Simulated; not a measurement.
# The complex V_Li-Cl_F in LiF (Fm-3m) at charge +1, part 2 of 2

One charge state (+1) of a complex in LiF (Fm-3m), run in a cell of 54 host atoms with 1 site emptied and Cl put on another atom's site.

Plane-wave PAW DFT, PBEsol; relaxation and single points of a defect supercell at fixed charge in a uniform background.

So far. Step 2 (Relaxing the atoms, PBEsol): Among the atoms that came to bonding distance: F32–Cl28 1.88 Å (from 2.83); F46–Cl28 1.88 Å (from 2.83).

### Step 3. Single point on the relaxed structure

Level of this step: plane-wave PAW DFT, PBEsol; single point of a charged defect supercell on the structure relaxed with PBEsol; PAW set soft_1.

Defect states can disperse in a cell of this size, so the energy is taken again at a 2×2×2 shifted mesh, on the relaxed structure. This run also reports how far each state near the gap is spread.

The sampling is now a 2×2×2 shifted mesh.

Contents of qp1.point/input.yaml:

```yaml
crystal:
  checkpoint: "../qp1.relax_smeared.run"
  host: checkpoint
total_charge: 1
basis:
  ecutwfc: 420
  xc_grid: 2
hamiltonian:
  xc: pbesol
  pseudopotentials: { kind: paw, paw: { folder: soft_1 }, xc_functional: pbe }
kpoints:
  mp_grid: { grid: [2, 2, 2], shift: [0.5, 0.5, 0.5] }
scf:
  occupations: { method: fermi_dirac, width: 0.01 }
  max_iter: 60
output:
  forces: true
  eigenvalues: true
  charged_corrections:
    epsilon: 2.09
    static_epsilon: 9.46
    defect_position: [0.583333, 0.583333, 0.416667]
  eigenstates: { localisation: true }
  populations: true
checkpoint:
  read: "../qp1.relax_smeared.run"
  write: "../qp1.point.run"
  compress: false
  write_wavefunctions: false
  write_every: 100000
```

Started as:

```bash
$ dft run input.yaml --threads 4 --pin off --max-ram 7536MiB --backend cpu --events-out ev --progress --plain --runs-dir out
```

Numbers of over 12 decimals in the logs are rounded to 6 here.

What it wrote:

```text
[...]
crystal.checkpoint: the structure is that of <dir>, a `relax` run, at its step 15: its result, under pbesol at a charge of 1 e; 53 atoms read, 0 with a starting moment; crystal.structure_sha256 for this input is
[...]
Crystal: 53 atoms, lattice volume = 434.138 Å³
Basis set: ecut = 420 eV, 8441 PW (Γ), exchange–correlation on 120×120×120 points (8 copies of the dense FFT grid, shifted against one another)
Bands: 186, of which v1, the nominal top of the filled ones, is band 133 counted from 1 (132 counted from 0)
Symmetry: 1 space group operations
[...]
k-points: 4 of 8 (time reversal used)
[...]
Stability of the state it starts from, as read at its close in the unpolarized treatment: not read negative (Ritz values of 1 − χ₀K, real part plus size of imaginary part, from 1.1 to 1.2, by its mixing steps under no symmetry)
[...]
iter 1 solved again at ethr=6.77e-7 eV; its pass at ethr=3.10e-3 eV (dr2=1.80e-3 eV) is discarded
[...]
SCF iter   6: F=-27230.920157 eV  HF=-27230.920157 eV  |F-HF|=3.69e-9  |Δ(HF+E_count)|=   1.01e-8  Δρ=1.36e-6  dr2=6.57e-9  ethr=2.13e-11  ⟨swp⟩=11.2  Hψ=3437  notcnv=0
SCF 1 converged in 6 iterations: F = -27230.920157 eV  dr2 = 6.57e-9
[...]
SCF converged after 6 iterations
Free energy (F): -27230.920157 eV
[...]
Internal energy: -27230.920157 eV  (E = F + TS)
E sigma→0 (E₀):  -27230.920157 eV
Fermi energy:    3.703263 eV
[...]
--- Forces (eV/Å), atoms counted from 1 ---
  atom   1  Li     0.00343101    -0.00022222    -0.01084096
  atom   2  F     -0.00076375    -0.00073027    -0.00048329
  [... 25 atoms left out ...]
  atom  28  Cl    -0.00054702     0.00095940    -0.01556163
  [... 1 atom left out ...]
  atom  30  F      0.00546036     0.00383772    -0.00330855
  [... 1 atom left out ...]
  atom  32  F     -0.00728336    -0.02822284     0.01080668
  atom  33  Li     0.00418951     0.00552869     0.00384567
  atom  34  F     -0.02837631     0.00051294    -0.00683974
  atom  35  Li    -0.00471704    -0.00368082     0.00279323
  [... 8 atoms left out ...]
  atom  44  F      0.01953628    -0.00399435    -0.00167772
  atom  45  Li     0.00594679     0.00157639     0.00864435
  atom  46  F      0.01475966     0.03125851     0.01388201
  atom  47  Li    -0.00497672    -0.00571078    -0.00379025
  [... 6 atoms left out ...]
  max |Σ_I F_I| component: 1.28e-5 eV/Å
--- Charged-cell corrections in eV (Makov–Payne, q = +1.000 e, ε = 2.090 of the electrons, 9.460 with the ions) ---
[...]
E_corr1          = +1.314032  (monopole, q²α_M/2εL)
  F Makov-Payne    = n/a  (the rows are of the electrons' constant alone; dft place-levels tells what screens the charge)
[...]
--- Band table (eV) ---
[...]
[... further k-points left out ...]
--- Löwdin populations: 53 sites ---
  site symbol       q [e]
     0     Li      2.2187
     1      F      7.7170
  [... 25 atoms left out ...]
    27     Cl      6.5747
  [... 1 atom left out ...]
    29      F      7.7146
  [... 1 atom left out ...]
    31      F      7.4542
    32     Li      2.2193
    33      F      7.7281
    34     Li      2.2297
  [... 8 atoms left out ...]
    43      F      7.7280
    44     Li      2.2297
    45      F      7.4532
    46     Li      2.2193
  [... 6 atoms left out ...]
  spilling = 0.005922 (of n_electrons = 266.000000)
```

It took 21 s on 4 threads of Arm Neoverse V2, shared host; peak memory 1.7 GiB.

In the SCF lines HF is the Harris–Foulkes energy and dr2 the Hartree energy of the density residual, in eV; the loop may stop once dr2 is under the threshold and the program's other checks hold. Hψ counts applications of the Hamiltonian.

Under PBEsol at a 2×2×2 shifted mesh the largest force component on this structure is 0.03 eV/Å.

States next to the filling edge at the first k-point, on the run's own zero (eigenstates.tsv). The participation number counts the atoms that a state is spread over, of 53; bands count from 0.

```csv
spin,band,energy (eV),occupation,participation,largest share on,share
both,127,1.147,2.00,13.3,F44,0.19
both,128,1.194,2.00,14.7,F34,0.16
both,129,1.232,2.00,10.5,F44,0.23
both,130,1.262,2.00,6.9,F34,0.26
both,131,1.940,2.00,3.9,Cl28,0.46
both,132,2.482,2.00,3.7,Cl28,0.44
both,133,4.908,0.00,2.9,Cl28,0.51
both,134,9.775,0.00,16.6,Li29,0.15
both,135,11.082,0.00,43.3,Li29,0.06
both,136,11.552,0.00,41.3,Li33,0.04
both,137,11.831,0.00,44.7,Cl28,0.04
```

Under PBEsol at the first k-point of a 2×2×2 shifted mesh, the highest filled state is spread over 4 of 53 atoms, and the lowest empty one, 2.43 eV above it, is spread over 3 of 53 atoms.

Löwdin populations of the atoms near the centre, and their excess over far atoms of the same element, which can also hold differences between inequivalent host sites (the log counts sites from 0):

| atom | distance from the centre (Å) | electrons | excess |
| --- | --- | --- | --- |
| Cl28 | 0.43 | 6.575 | - |
| F46 | 1.98 | 7.453 | -0.265 |
| F32 | 1.99 | 7.454 | -0.264 |
| Li35 | 2.40 | 2.230 | 0.012 |
| Li45 | 2.41 | 2.230 | 0.012 |
| Li47 | 2.51 | 2.219 | 0.001 |
| Li33 | 2.52 | 2.219 | 0.001 |
| F34 | 2.66 | 7.728 | 0.010 |

From the caveats of place-levels on the PBEsol run of this state at a 2×2×2 shifted mesh, each cut to its opening words:

- charge +1: its alignment with the host at atomic sites is doubtful: the cell is too small to show whether the defect's potential has decayed: take a larger one
- charge +1: the far atoms show a dipole or second moment of the defect's charge, for which the correction takes or leaves out 3.125 eV: further moments aren't read, and [...]

### Step 4. What came out

```json
{"charge": "+1", "total moment": "none, the run has no spin polarisation", "energy gained in the first finished relaxation of this state as set up": "3.54 eV, from the randomly displaced start", "largest displacement from the ideal sites": "1.43 Å", "atoms nearest to the centre": "Cl 0.43, F 1.98, F 1.99, Li 2.40, Li 2.41, Li 2.51, Li 2.52 Å", "correction by place-levels, image charge and alignment (PBEsol)": "0.41 eV", "highest filled state at the first k-point": "spread over 4 of 53 atoms", "lowest empty state at the first k-point": "2.43 eV above it, spread over 3 of 53 atoms"}
```

What this shows: At charge +1 the cell relaxes by 3.54 eV from its start (a figure that depends in part on that start) in its first finished relaxation; after the last one (PBEsol) atoms stand up to 1.43 Å from the ideal sites; at the first k-point the highest filled state is spread over 4 of 53 atoms and the lowest empty one lies 2.43 eV above it. place-levels (PBEsol) holds charge +1 at 0 μB (lowest) and 2 μB (0.40 eV over the lowest), and puts (+1/0) at 1.31 eV above the valence top, with a gap of 9.06 eV. The energy fell by 3.544 eV from the randomly displaced start; against the sites as typed, Cl28 ends farthest off, by 1.43 Å, once the mean shift is taken out. Against a neutral run at the same places, place-levels reads the difference in charge as narrow (0.93 Å where it is widest against the cell, wide from 1.20 Å); the carrier so read can be that of either run. Fixed occupations did not converge here, and a width of 0.01 eV did. Keep in mind: the images are only 8.5 Å apart; PBEsol makes the gap too small and tends to spread out bound carriers.

[Logs are printed without paths, hosts, clocks, repeated set-up lines and the standing remarks that a program may print on its own settings, such as how far it seeks lower states.]

[Hosts, paths, dates, database ids (printed as entryN), source tags and the programs' standing remarks are cut or masked in the printed files.]

[A defect's name tells the site on which it was built; relaxed atoms can leave that site.]

[For some hosts the program warned that the k-mesh of the response run may be too coarse for force constants and the static dielectric constant; such warnings are not shown here.]
